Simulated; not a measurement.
# Collinear magnetic orders of VAu4

Wanted: the moments of VAu4 and the energy of each order that was tried.

Program: an electronic-structure code. Level of theory: PBEsol; plane-wave spin-polarised DFT, collinear, default PAW files, self-consistent single point. Results are calculated unless marked as measured.

This is a report of a sequence of runs, with most program output left out.

In doubt: couplings from runs with rigid moments are approximate, which bears on exchange couplings and what follows from them.

### 1. Set-up

The structure is tetragonal, space group I4/m (No. 87). Conventional cell: a = 6.491 Å, b = 6.491 Å, c = 4.030 Å, α = 90.00°, β = 90.00°, γ = 90.00°. Nearest to V lie 12 Au at 2.86 to 2.90 Å. Nearest to Au lie 9 Au at 2.83 to 2.98 Å and 3 V at 2.86 to 2.90 Å. Farther neighbours are not listed.

### 2. Start 1: ferro +

The density is converged from the given moments; the state reached depends on that start.

All moments start parallel, the simplest order.

Input file input.yaml:

```yaml
crystal:
  lattice:
    - [-3.2455251747, 3.2455251747, 2.01502802]
    - [3.2455251747, -3.2455251747, 2.01502802]
    - [3.2455251747, 3.2455251747, -2.01502802]
  atoms:
    - { symbol: V, position: [0.0, 0.0, 0.0], spin: 1.5 }
    - { symbol: Au, position: [0.60341642, 0.20474355, 0.80815997] }
    - { symbol: Au, position: [0.39658358, 0.79525645, 0.19184003] }
    - { symbol: Au, position: [0.20474355, 0.39658358, 0.60132713] }
    - { symbol: Au, position: [0.79525645, 0.60341642, 0.39867287] }
magnetization:
  spin_polarized: true
kpoints:
  mp_grid: { grid: [12, 12, 12] }
hamiltonian:
  xc: pbesol
scf:
  occupations: { method: fermi_dirac, width: 0.05 }
checkpoint:
  write: ground.run
  compress: false
  write_wavefunctions: false
  write_every: 100000
```

On the command line:

```sh
$ dft run input.yaml --threads 4 --pin off --max-ram 15360MiB --backend cpu --events-out ev --progress --plain --runs-dir out
```

Elapsed: 31 s, on 4 threads of Arm Neoverse V2, shared host; peak memory 1.5 GiB; 2 min of CPU time.

Site moment by atom:

```tsv
atom	site moment (μB)
V1	1.78
Au2	0.00
Au3	0.00
Au4	0.00
Au5	0.00
```

The run ends ferromagnetic, with moments up to 1.78 μB.

### 3. Start 2: antiferro q=(0,0,1/2) +−

Wavevectors q are in fractions of the reciprocal vectors of the first cell as typed.

Opposed moments come next; the k mesh has the same density, so that energies compare.

This order needs a doubled cell of 10 atoms.

Input file input.yaml:

```yaml
crystal:
  lattice:
    - [-3.2455251747, 3.2455251747, 2.01502802]
    - [3.2455251747, -3.2455251747, 2.01502802]
    - [6.4910503494, 6.4910503494, -4.03005604]
  atoms:
    - { symbol: V, position: [0.0, 0.0, 0.0], spin: 1.5 }
    - { symbol: V, position: [0.0, 0.0, 0.5], spin: -1.5 }
    - { symbol: Au, position: [0.60341642, 0.20474355, 0.404079985] }
    - { symbol: Au, position: [0.60341642, 0.20474355, 0.904079985] }
    - { symbol: Au, position: [0.39658358, 0.79525645, 0.095920015] }
    - { symbol: Au, position: [0.39658358, 0.79525645, 0.595920015] }
    - { symbol: Au, position: [0.20474355, 0.39658358, 0.300663565] }
    - { symbol: Au, position: [0.20474355, 0.39658358, 0.800663565] }
    - { symbol: Au, position: [0.79525645, 0.60341642, 0.199336435] }
    - { symbol: Au, position: [0.79525645, 0.60341642, 0.699336435] }
magnetization:
  spin_polarized: true
kpoints:
  mp_grid: { grid: [12, 12, 6] }
hamiltonian:
  xc: pbesol
scf:
  occupations: { method: fermi_dirac, width: 0.05 }
checkpoint:
  write: ground.run
  compress: false
  write_wavefunctions: false
  write_every: 100000
```

Run time: 1.8 min. Hardware: 4 threads; peak memory 4.4 GiB; 7.2 min of CPU time.

Site moment by atom:

```tsv
atom	site moment (μB)
V1	2.04
V2	-2.04
Au3	-0.02
Au4	0.02
Au5	0.02
Au6	-0.02
Au7	0.00
Au8	0.00
Au9	0.00
Au10	0.00
```

The run ends antiferromagnetic, with moments up to 2.04 μB, 9.27 meV an atom below the first run in free energy.

### 4. Start 3: antiferro q=(0,1/2,0) +−

This order needs a doubled cell of 10 atoms.

This run holds the same structure in another cell (b 5.013 → 10.025 Å, c 10.025 → 5.013 Å).

Input file input.yaml:

```yaml
crystal:
  lattice:
    - [-3.2455251747, 3.2455251747, 2.01502802]
    - [6.4910503494, -6.4910503494, 4.03005604]
    - [3.2455251747, 3.2455251747, -2.01502802]
  atoms:
    - { symbol: V, position: [0.0, 0.0, 0.0], spin: 1.5 }
    - { symbol: V, position: [0.0, 0.5, 0.0], spin: -1.5 }
    - { symbol: Au, position: [0.60341642, 0.102371775, 0.80815997] }
    - { symbol: Au, position: [0.60341642, 0.602371775, 0.80815997] }
    - { symbol: Au, position: [0.39658358, 0.397628225, 0.19184003] }
    - { symbol: Au, position: [0.39658358, 0.897628225, 0.19184003] }
    - { symbol: Au, position: [0.20474355, 0.19829179, 0.60132713] }
    - { symbol: Au, position: [0.20474355, 0.69829179, 0.60132713] }
    - { symbol: Au, position: [0.79525645, 0.30170821, 0.39867287] }
    - { symbol: Au, position: [0.79525645, 0.80170821, 0.39867287] }
magnetization:
  spin_polarized: true
kpoints:
  mp_grid: { grid: [12, 6, 12] }
hamiltonian:
  xc: pbesol
scf:
  occupations: { method: fermi_dirac, width: 0.05 }
checkpoint:
  write: ground.run
  compress: false
  write_wavefunctions: false
  write_every: 100000
```

Elapsed: 3.6 min, on 4 threads; peak memory 7.5 GiB.

Site moment by atom:

```tsv
atom	site moment (μB)
V1	2.05
V2	-2.05
Au3	0.01
Au4	-0.01
Au5	-0.01
Au6	0.01
Au7	-0.01
Au8	0.01
Au9	0.01
Au10	-0.01
```

The run ends antiferromagnetic, with moments up to 2.05 μB, 4.63 meV an atom below the first run in free energy.

### 5. Run 4 (antiferro q=(1/2,1/2,1/2) +−)

This order needs a doubled cell of 10 atoms.

This run holds the same structure in another cell (a 5.013 → 10.025 Å, b 10.025 → 4.030 Å, c 5.013 → 6.491 Å, α 99.3 → 90.0°, β 99.3 → 49.6°, γ 132.6 → 66.3°).

input.yaml, the sections that differ from step 4:

```yaml
crystal:
  lattice:
    - [-6.4910503494, 6.4910503494, 4.03005604]
    - [0.0, 0.0, 4.03005604]
    - [0.0, 6.4910503494, 0.0]
  atoms:
    - { symbol: V, position: [0.0, 0.0, 0.0], spin: 1.5 }
    - { symbol: V, position: [0.5, 0.0, 0.0], spin: -1.5 }
    - { symbol: Au, position: [0.79525645, 0.20474355, 0.80815997] }
    - { symbol: Au, position: [0.29525645, 0.20474355, 0.80815997] }
    - { symbol: Au, position: [0.70474355, 0.79525645, 0.19184003] }
    - { symbol: Au, position: [0.20474355, 0.79525645, 0.19184003] }
    - { symbol: Au, position: [0.60341642, 0.39658358, 0.60132713] }
    - { symbol: Au, position: [0.10341642, 0.39658358, 0.60132713] }
    - { symbol: Au, position: [0.89658358, 0.60341642, 0.39867287] }
    - { symbol: Au, position: [0.39658358, 0.60341642, 0.39867287] }
kpoints:
  mp_grid: { grid: [6, 12, 12] }
# magnetization, hamiltonian, scf, checkpoint: as in step 4
```

It took 67 s on 4 threads; peak memory 2.8 GiB; 4.4 min of CPU time.

The run ends antiferromagnetic, with moments up to 2.11 μB, 16.3 meV an atom below the first run in free energy.

### 6. Ranking

Lowest of the starts tried; no proof of the ground state. Ranking, by row:

```tsv
typed order	final state	order kept	energy over the lowest (meV an atom)	energy (meV a magnetic atom)	largest moment (μB)	net moment (μB a cell)	atoms
antiferro q=(1/2,1/2,1/2) +-	antiferromagnetic	yes	0	0	2.107	0	10
antiferro q=(0,0,1/2) +-	antiferromagnetic	yes	7.041	35.2	2.038	0	10
antiferro q=(0,1/2,0) +-	antiferromagnetic	yes	11.68	58.38	2.054	0	10
ferro +	ferromagnetic	yes	16.31	81.54	1.779	1.873	5
```

### 7. Do the couplings give these energies?

Couplings from a run on the lowest state (rigid moments), the nearest shells, then any above a tenth of the largest J:

```tsv
pair	distance (Å)	mean J (meV)	range within the shell (meV)
V–V	4.03	5.15	0
V–V	5.01	-2.87	0
V–V	6.49	0.963	0
V–V	7.59	-0.930	0
V–V	7.64	-0.359	0
V–V	8.06	-1.98	0
V–V	9.18	-0.240	0
V–V	10.03	0.333	0
```

With E = −Σ J e·e over ordered pairs, summed pair by pair out to 11.07 Å, the orders cost (meV a magnetic atom):

```tsv
typed order	self-consistent	from the couplings
antiferro q=(1/2,1/2,1/2) +-	0.0	0.0
antiferro q=(0,0,1/2) +-	35.2	28.6
antiferro q=(0,1/2,0) +-	58.4	50.1
ferro +	81.5	68.4
```

### 8. Summary of results

| Property | Result |
| --- | --- |
| lowest state found | antiferromagnetic (typed antiferro q=(1/2,1/2,1/2) +−) |
| largest site moment in that state | 2.11 μB |
| net moment a cell in that state | 0 μB |
| next state | antiferromagnetic, 35.2 meV a magnetic atom higher |

In words: Of the runs that finished, the antiferromagnetic state from the start «antiferro q=(1/2,1/2,1/2) +−» lies lowest, with moments up to 2.11 μB, 35 meV a magnetic atom below the next, another antiferromagnetic state. The couplings rank the orders as the self-consistent runs do; the largest miss is 13.2 meV, on an order at 81.5 meV.

Caveats: Only free energies at a smearing of 0.05 eV are compared; with states at the Fermi level the differences shift at zero width. Only 4 distinct collinear end states were compared; further patterns, canted and longer-period orders are not in the ranking. The cell is a computed entry of a database, at its computed volume; whether it is the phase that this substance takes at low temperature was not checked, so the results belong to this structure alone.

[Logs and program files are shortened in this print: banners, set-up blocks, solver, clock and traceback lines can be left out without a mark of their own.]

[Logs are printed without paths, hosts, clocks, repeated set-up lines and the standing remarks that a program may print on its own settings, such as how far it seeks lower states.]

[Hosts, paths, dates, database ids (printed as entryN), source tags and the programs' standing remarks are cut or masked in the printed files.]

[Where a cell is said to come from a database of computed structures, the database is the Materials Project.]
